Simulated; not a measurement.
## Charge state 0 of B_Li in LiF (Fm-3m)

One charge state (0) of a substitutional impurity in LiF (Fm-3m), run in a cell of 54 host atoms with 1 Li taken out and 1 B put in.

Method: plane-wave PAW DFT, PBEsol; relaxation and single points of a defect supercell.

## (1) Set-up

The cell holds 54 atoms: 26 Li, 27 F and 1 B. Its edges and angles: a = 8.499 Å, b = 8.499 Å, c = 8.499 Å, α = 60.0°, β = 60.0°, γ = 60.0°. It derives from LiF (space group Fm-3m). Nearest the centre at fractional (0.667, 0.667, 0.333): B51 at 0.00 Å, F28 at 2.00 Å, F34 at 2.00 Å, F32 at 2.00 Å, F44 at 2.00 Å, F46 at 2.00 Å, F50 at 2.00 Å, Li13 at 2.83 Å.

Structure file:

```xyz
54
Lattice="0.0000 6.0099 6.0099 6.0099 0.0000 6.0099 6.0099 6.0099 0.0000" Properties=species:S:1:pos:R:3 pbc="T T T"
Li    0.0000    0.0000    0.0000
F     2.0033    2.0033    2.0033
Li    2.0033    2.0033    0.0000
F     4.0066    4.0066    2.0033
Li    4.0066    4.0066    0.0000
F     6.0099    6.0099    2.0033
Li    2.0033    0.0000    2.0033
F     4.0066    2.0033    4.0066
Li    4.0066    2.0033    2.0033
F     6.0099    4.0066    4.0066
Li    6.0099    4.0066    2.0033
F     8.0132    6.0099    4.0066
Li    4.0066    0.0000    4.0066
F     6.0099    2.0033    6.0099
Li    6.0099    2.0033    4.0066
F     8.0132    4.0066    6.0099
Li    8.0132    4.0066    4.0066
F    10.0165    6.0099    6.0099
Li    0.0000    2.0033    2.0033
F     2.0033    4.0066    4.0066
Li    2.0033    4.0066    2.0033
F     4.0066    6.0099    4.0066
Li    4.0066    6.0099    2.0033
F     6.0099    8.0132    4.0066
Li    2.0033    2.0033    4.0066
F     4.0066    4.0066    6.0099
Li    4.0066    4.0066    4.0066
F     6.0099    6.0099    6.0099
Li    6.0099    6.0099    4.0066
F     8.0132    8.0132    6.0099
Li    4.0066    2.0033    6.0099
F     6.0099    4.0066    8.0132
Li    6.0099    4.0066    6.0099
F     8.0132    6.0099    8.0132
Li    8.0132    6.0099    6.0099
F    10.0165    8.0132    8.0132
Li    0.0000    4.0066    4.0066
F     2.0033    6.0099    6.0099
Li    2.0033    6.0099    4.0066
F     4.0066    8.0132    6.0099
Li    4.0066    8.0132    4.0066
F     6.0099   10.0165    6.0099
Li    2.0033    4.0066    6.0099
F     4.0066    6.0099    8.0132
Li    4.0066    6.0099    6.0099
F     6.0099    8.0132    8.0132
Li    6.0099    8.0132    6.0099
F     8.0132   10.0165    8.0132
Li    4.0066    4.0066    8.0132
F     6.0099    6.0099   10.0165
B     6.0099    6.0099    8.0132
F     8.0132    8.0132   10.0165
Li    8.0132    8.0132    8.0132
F    10.0165   10.0165   10.0165
```

Screening for the image-charge correction: ε∞ = 2.09, ε0 = 9.46, from a response run on this crystal (DFPT, PBEsol) at that run's own cell.

The cell's shortest repeat is 8.5 Å.

## (2) Relaxation, PBEsol

Random displacements of about 0.05 Å break the site symmetry at the start, so that the relaxation can reach a distorted minimum if there is one. Forces are taken at one point at (¼, ¼, ¼).

q0.relax/input.yaml reads:

```yaml
crystal:
  lattice:
    - [0.0, 2.00329385, 2.00329385]
    - [2.00329385, 0.0, 2.00329385]
    - [2.00329385, 2.00329385, 0.0]
  atoms:
    - { symbol: Li, position: [0.0, 0.0, 0.0] }
    - { symbol: F, position: [0.5, 0.5, 0.5] }
  supercell: [3, 3, 3]
  defects: [{ substitution: { at: 50, symbol: B } }]
basis:
  ecutwfc: 420
  xc_grid: 2
hamiltonian:
  xc: pbesol
  pseudopotentials: { kind: paw, paw: { folder: soft_1 }, xc_functional: pbe }
kpoints:
  mp_grid: { grid: [1, 1, 1], shift: [0.25, 0.25, 0.25] }
scf:
  occupations: { method: fixed }
  max_iter: 60
output:
  forces: true
  charged_corrections: { epsilon: 2.09, static_epsilon: 9.46 }
relax:
  f_tol: 0.02
  max_steps: 80
  random_displacement: { amplitude: 0.05, seed: 3802 }
checkpoint:
  write: "../q0.relax.run"
  compress: false
  write_wavefunctions: true
  write_every: 100000
```

Launch:

```
> dft run input.yaml --threads 4 --pin off --max-ram 7536MiB --backend cpu --events-out ev --progress --plain --runs-dir out
```

Numbers of over 12 decimals in the logs are rounded to 6 here.

The program printed:

```text
[... repeated set-up lines and file paths are left out, and long positions are rounded to six places ...]
Engine: dft, aarch64-unknown-linux-gnu
Pseudopotentials: kind: paw
Pseudopotential: Li, paw, valence charge 3, recommended cutoff 420 eV (normal), soft_1/Li.paw
Pseudopotential: F, paw, valence charge 7, recommended cutoff 420 eV (normal), soft_1/F.paw
Pseudopotential: B, paw, valence charge 3, recommended cutoff 420 eV (normal), soft_1/B.paw
Functional definition: PBEsol
  exchange = pbesol_x
  correlation = pbesol_c
Crystal: 54 atoms, lattice volume = 434.138 Å³
Basis set: ecut = 420 eV, 8441 PW (Γ), exchange–correlation on 120×120×120 points (8 copies of the dense FFT grid, shifted against one another)
Bands: 189, of which v1, the nominal top of the filled ones, is band 135 counted from 1 (134 counted from 0)
Symmetry: 1 space group operations
k-points: 1
Non-local potential: Li, projectors of the file, l = 0: 3, l = 1: 2, l = 2: 1
Non-local potential: F, projectors of the file, l = 0: 2, l = 1: 2, l = 2: 1
Non-local potential: B, projectors of the file, l = 0: 2, l = 1: 2, l = 2: 1
PAW form: soft (Blöchl's): semilocal exchange-correlation on the pseudo side does not see the compensation charge
PAW frozen core: F, regenerated for the run's functional, and the local potential with it (the file was generated under x = pbe(κ = 0.804, μ = 0.219515), c = pbe(β = 0.066725))
PAW frozen core: B, regenerated for the run's functional, and the local potential with it (the file was generated under x = pbe(κ = 0.804, μ = 0.219515), c = pbe(β = 0.066725))
PAW one-centre angular grid: Li, 110 points (default); XC on 64 Gauss nodes
PAW one-centre angular grid: F, 110 points (default); XC on 64 Gauss nodes
PAW one-centre angular grid: B, 110 points (default); XC on 64 Gauss nodes
Initial density: superposition of atomic densities (chi_scale 0.1, normalization cell, long waves kept (reshape's long-wave potential 0.08 eV rms))
Initial wavefunctions: pseudopotential atomic-orbital guess
Functional: x = pbesol(κ = 0.804, μ = 0.123457), c = pbesol(β = 0.046)
SCF iter   1: F=—  HF=-27115.741573 eV  |F-HF|=—  |Δ(HF+E_count)|=         —  Δρ=6.23e-2  dr2=1.02e1  ethr=3.10e-3  ⟨swp⟩=5.0  Hψ=625  notcnv=0  defer=46
preconditioner: auto → Resta (q_TF=auto, 2.521 Å⁻¹)  ε∞=2.8  [insulator: Δε(μ)=2.782 eV  Ē_g=19.359 eV  n_scr=112 (ndim 8)  ℏωp=26.3 eV  f_vac=0.000  ε∞_Penn≈2.8]
SCF iter   2: F=—  HF=-27116.714312 eV  |F-HF|=—  |Δ(HF+E_count)|=   9.73e-1  Δρ=3.33e-2  dr2=2.75e0  ethr=3.10e-3  ⟨swp⟩=2.0  Hψ=251  notcnv=0  defer=50
SCF iter   3: F=—  HF=-27117.448295 eV  |F-HF|=—  |Δ(HF+E_count)|=   7.34e-1  Δρ=1.39e-2  dr2=5.25e-1  ethr=1.02e-3  ⟨swp⟩=3.0  Hψ=226  notcnv=0  defer=52
SCF iter   4: F=—  HF=-27117.418253 eV  |F-HF|=—  |Δ(HF+E_count)|=   3.00e-2  Δρ=2.48e-3  dr2=1.50e-2  ethr=1.95e-4  ⟨swp⟩=2.0  Hψ=281  notcnv=0  defer=52
SCF iter   5: F=—  HF=-27117.429911 eV  |F-HF|=—  |Δ(HF+E_count)|=   1.17e-2  Δρ=1.39e-3  dr2=5.28e-3  ethr=5.55e-6  ⟨swp⟩=2.0  Hψ=250  notcnv=0  defer=52
SCF iter   6: F=—  HF=-27117.430788 eV  |F-HF|=—  |Δ(HF+E_count)|=   8.77e-4  Δρ=3.16e-4  dr2=2.28e-4  ethr=1.95e-6  ⟨swp⟩=2.0  Hψ=250  notcnv=0  defer=52
SCF iter   7: F=—  HF=-27117.430992 eV  |F-HF|=—  |Δ(HF+E_count)|=   2.04e-4  Δρ=1.14e-4  dr2=3.38e-5  ethr=8.43e-8  ⟨swp⟩=2.0  Hψ=248  notcnv=0  defer=52
SCF iter   8: F=-27117.430998 eV  HF=-27117.430995 eV  |F-HF|=2.36e-6  |Δ(HF+E_count)|=   3.37e-6  Δρ=2.95e-5  dr2=2.07e-6  ethr=3.70e-9  ⟨swp⟩=4.0  Hψ=438  notcnv=0
SCF 1 converged in 8 iterations: F = -27117.430998 eV  dr2 = 2.07e-6
  greatest PAW one-centre occupation: 1.000 electrons in one spin orbital (limit 2), on the Li atom at site 10 (counted from 0), in its partial waves of l = 0
relax step   1: F+E_penalty+E_count = -27117.43099756 eV  Δ(F+E_penalty+E_count) = +0.000e0 eV  max|allowed force component| = 1.573e0 eV/Å  Δτ_max = 0.0000 Å  (8 SCF iters, dr2 threshold 1.00e-5 eV, accepted)
[... the SCF cycles and remarks between the steps are left out from here to the last step ...]
relax step   2: F+E_penalty+E_count = -27117.99295339 eV  Δ(F+E_penalty+E_count) = -5.620e-1 eV  max|allowed force component| = 6.097e-1 eV/Å  Δτ_max = 0.0997 Å  (5 SCF iters, dr2 threshold 1.00e-4 eV, accepted)
relax step   3: F+E_penalty+E_count = -27118.15467167 eV  Δ(F+E_penalty+E_count) = -1.617e-1 eV  max|allowed force component| = 1.614e-1 eV/Å  Δτ_max = 0.0685 Å  (5 SCF iters, dr2 threshold 2.32e-5 eV, accepted)
relax step   4: F+E_penalty+E_count = -27118.20215870 eV  Δ(F+E_penalty+E_count) = -4.749e-2 eV  max|allowed force component| = 2.542e-1 eV/Å  Δτ_max = 0.0678 Å  (7 SCF iters, dr2 threshold 1.83e-6 eV, accepted)
relax step   5: F+E_penalty+E_count = -27118.22172444 eV  Δ(F+E_penalty+E_count) = -1.957e-2 eV  max|allowed force component| = 3.248e-1 eV/Å  Δτ_max = 0.0330 Å  (6 SCF iters, dr2 threshold 4.53e-6 eV, accepted)
relax step   6: F+E_penalty+E_count = -27118.39127495 eV  Δ(F+E_penalty+E_count) = -1.696e-1 eV  max|allowed force component| = 5.255e-1 eV/Å  Δτ_max = 0.1927 Å  (7 SCF iters, dr2 threshold 1.00e-4 eV, accepted)
relax step   7: F+E_penalty+E_count = -27118.43081329 eV  Δ(F+E_penalty+E_count) = -3.954e-2 eV  max|allowed force component| = 9.603e-1 eV/Å  Δτ_max = 0.1714 Å  (7 SCF iters, dr2 threshold 1.00e-4 eV, accepted)
relax step   8: F+E_penalty+E_count = -27118.62311216 eV  Δ(F+E_penalty+E_count) = -1.923e-1 eV  max|allowed force component| = 1.218e-1 eV/Å  Δτ_max = 0.2000 Å  (7 SCF iters, dr2 threshold 1.00e-4 eV, accepted)
relax step   9: F+E_penalty+E_count = -27118.62783711 eV  Δ(F+E_penalty+E_count) = -4.725e-3 eV  max|allowed force component| = 7.437e-2 eV/Å  Δτ_max = 0.0338 Å  (6 SCF iters, dr2 threshold 9.28e-7 eV, accepted)
SCF iter   1: F=—  HF=-27118.628248 eV  |F-HF|=—  |Δ(HF+E_count)|=         —  Δρ=8.87e-4  dr2=2.99e-3  ethr=8.85e-6  ⟨swp⟩=5.0  Hψ=356  notcnv=0  defer=52
SCF iter   2: F=—  HF=-27118.627903 eV  |F-HF|=—  |Δ(HF+E_count)|=   3.45e-4  Δρ=4.06e-4  dr2=3.17e-4  ethr=1.11e-6  ⟨swp⟩=2.0  Hψ=279  notcnv=0  defer=52
SCF iter   3: F=—  HF=-27118.627928 eV  |F-HF|=—  |Δ(HF+E_count)|=   2.56e-5  Δρ=1.56e-4  dr2=6.39e-5  ethr=1.17e-7  ⟨swp⟩=2.0  Hψ=229  notcnv=0  defer=46
SCF iter   4: F=—  HF=-27118.628344 eV  |F-HF|=—  |Δ(HF+E_count)|=   4.16e-4  Δρ=4.96e-5  dr2=7.35e-6  ethr=2.37e-8  ⟨swp⟩=2.0  Hψ=229  notcnv=0  defer=46
SCF iter   5: F=—  HF=-27118.628344 eV  |F-HF|=—  |Δ(HF+E_count)|=   8.80e-9  Δρ=1.09e-5  dr2=3.04e-7  ethr=2.72e-9  ⟨swp⟩=2.0  Hψ=229  notcnv=0  defer=46
SCF iter   6: F=-27118.628344 eV  HF=-27118.628344 eV  |F-HF|=5.98e-8  |Δ(HF+E_count)|=   1.43e-7  Δρ=6.24e-6  dr2=9.52e-8  ethr=3.70e-11  ⟨swp⟩=4.0  Hψ=462  notcnv=0
SCF 10 converged in 6 iterations: F = -27118.628344 eV  dr2 = 9.52e-8
relax step  10: F+E_penalty+E_count = -27118.62834379 eV  Δ(F+E_penalty+E_count) = -5.067e-4 eV  max|allowed force component| = 1.683e-2 eV/Å  Δτ_max = 0.0092 Å  (6 SCF iters, accepted)
NSCF: frozen V_eff on 1 k-points
the band table was solved once a step of the walk had ended and its energy, with any forces and stress, was formed, with the checks that follow a solve (910 applications of the Hamiltonian). They found nothing against the state; [...]
SCF converged after 6 iterations
Free energy (F): -27118.628344 eV
Harris-Foulkes:  -27118.628344 eV  (|F-HF|=5.98e-8)
Internal energy: -27118.628344 eV  (E = F + TS)
E sigma→0 (E₀):  -27118.628344 eV
Fermi energy:    6.045075 eV
--- Per-component energies (eV) ---
  E_band       = -3060.629354
  E_kinetic    = 5854.746025
  E_local      = -17603.350073  (includes V_loc(G=0)·N_el)
  E_nonlocal   = 1873.606622
  E_hartree    = 6117.118093
  E_xc         = -2339.828591
  E_vxc        = -3019.167240  (∫ρ·V_xc dr)
  E_paw        = -6018.078273  (= ΣΔE_a)
  E_vpaw       = -2400.748388  (= ΣTr[D̂ρ^β])
  E_aug_tail   = 0.026204  (compensation charges beyond the density's cutoff)
  E_ewald      = -15004.029014
  E_core_change = 1.160663  (= ΣΔE_core)
  E_smearing   = -0.000000  (= −TS)
  E_closure    = -0.000000  (closes the sum)
  Σ components = -27118.628344   (vs F -27118.628344, Δ=0.00e0)
--- Forces (eV/Å), atoms counted from 1 ---
  atom   1  Li    -0.00292309     0.00068385     0.00392944
  atom   2  F      0.00149937    -0.00216810    -0.00019289
  [... 25 atoms left out ...]
  atom  28  F     -0.00310741     0.00129131    -0.00966222
  [... 3 atoms left out ...]
  atom  32  F     -0.00392596    -0.01059570     0.00403303
  [... 1 atom left out ...]
  atom  34  F      0.01113214     0.00078653     0.00309590
  atom  35  Li    -0.00209944     0.00063683     0.00243484
  [... 8 atoms left out ...]
  atom  44  F     -0.01481776     0.00099360     0.01207987
  [... 1 atom left out ...]
  atom  46  F     -0.00457296     0.00763851     0.00413001
  atom  47  Li     0.00316006    -0.00427993     0.00098178
  [... 2 atoms left out ...]
  atom  50  F     -0.01191950     0.00169938     0.01417728
  atom  51  B      0.01626447    -0.00225067    -0.01682788
  [... 1 atom left out ...]
  atom  53  Li    -0.00052200    -0.00396886    -0.00296513
  [... 1 atom left out ...]
  max |Σ_I F_I| component: 7.50e-5 eV/Å
--- Band table (eV) ---
  k-point 0: bands = ["-39.2949", "-39.2789", "-39.2099", "-39.1483", [... 181 left out ...] "18.2653", "18.3528", "18.4703", "18.5875"]
--- Relaxed structure (10 steps of the walk, 10 accepted, 0 SCFs on fresh bases) ---
  F+E_penalty+E_count = -27118.62834379 eV   max|allowed force component| = 1.683e-2 eV/Å
  atoms:
    - { symbol: Li, position: [0.000638, 0.006041, -0.001432] }
    - { symbol: F, position: [0.155974, 0.175072, 0.167853] }
    [... 25 atoms left out ...]
    - { symbol: F, position: [0.474485, 0.473117, 0.524827] }
    [... 3 atoms left out ...]
    - { symbol: F, position: [0.485118, 0.855856, 0.136790] }
    [... 1 atom left out ...]
    - { symbol: F, position: [0.474022, 0.861941, 0.524614] }
    - { symbol: Li, position: [0.365153, 0.667490, 0.633850] }
    [... 8 atoms left out ...]
    - { symbol: F, position: [0.830634, 0.534456, 0.168714] }
    [... 1 atom left out ...]
    - { symbol: F, position: [0.862577, 0.478549, 0.514591] }
    - { symbol: Li, position: [0.664263, 0.348106, 0.650807] }
    [... 2 atoms left out ...]
    - { symbol: F, position: [0.830146, 0.801037, 0.167733] }
    - { symbol: B, position: [0.714137, 0.667594, 0.284941] }
    [... 1 atom left out ...]
    - { symbol: Li, position: [0.664085, 0.670885, 0.649564] }
    [... 1 atom left out ...]
```

Elapsed: 30 s, on 4 threads of Arm Neoverse V2, shared host; peak memory 0.85 GiB; 1.8 min of CPU time.

Step by step:

| step | energy less that of the first step (eV) | largest force component (eV/Å) |
| --- | --- | --- |
| 1 | 0.0000 | 1.5729 |
| 2 | -0.5620 | 0.6097 |
| 3 | -0.7237 | 0.1614 |
| 4 | -0.7712 | 0.2542 |
| 5 | -0.7907 | 0.3248 |
| 6 | -0.9603 | 0.5255 |
| 7 | -0.9998 | 0.9603 |
| 8 | -1.1921 | 0.1218 |
| 9 | -1.1968 | 0.0744 |
| 10 | -1.1973 | 0.0168 |

The atoms that moved most (Å, from the sites as typed, ahead of the random displacement, the mean shift of all atoms taken out):

| atom | dx | dy | dz | length |
| --- | --- | --- | --- | --- |
| B51 | -0.288 | 0.000 | 0.289 | 0.408 |
| F34 | 0.317 | -0.003 | 0.014 | 0.318 |
| F28 | -0.015 | 0.001 | -0.316 | 0.317 |
| F44 | 0.217 | 0.001 | 0.189 | 0.288 |
| F50 | -0.190 | -0.007 | -0.215 | 0.287 |
| F46 | -0.044 | 0.269 | 0.045 | 0.276 |
| Li35 | -0.195 | -0.001 | 0.195 | 0.275 |
| F32 | -0.047 | -0.264 | 0.044 | 0.271 |

The largest force component ends at 0.0168 eV/Å, within the tolerance of 0.02 eV/Å. The energy fell by 1.20 eV, counted from the randomly displaced start.

Neighbours of B51 at the end:

| atom | distance (Å) |
| --- | --- |
| F44 | 1.502 |
| F50 | 1.502 |
| F32 | 2.293 |
| F46 | 2.298 |
| F34 | 2.623 |
| F28 | 2.623 |
| Li13 | 2.679 |
| Li37 | 2.784 |
| Li9 | 2.784 |
| Li15 | 2.786 |
| Li49 | 2.788 |

Among the atoms that came to bonding distance: F44–B51 1.50 Å (from 2.00); F50–B51 1.50 Å (from 2.00).

(Continued in part 2 of 2.)

[Logs are printed without paths, hosts, clocks, repeated set-up lines and the standing remarks that a program may print on its own settings, such as how far it seeks lower states.]

[Hosts, paths, dates, database ids (printed as entryN), source tags and the programs' standing remarks are cut or masked in the printed files.]

[A defect's name tells the site on which it was built; relaxed atoms can leave that site.]

[For some hosts the program warned that the k-mesh of the response run may be too coarse for force constants and the static dielectric constant; such warnings are not shown here.]
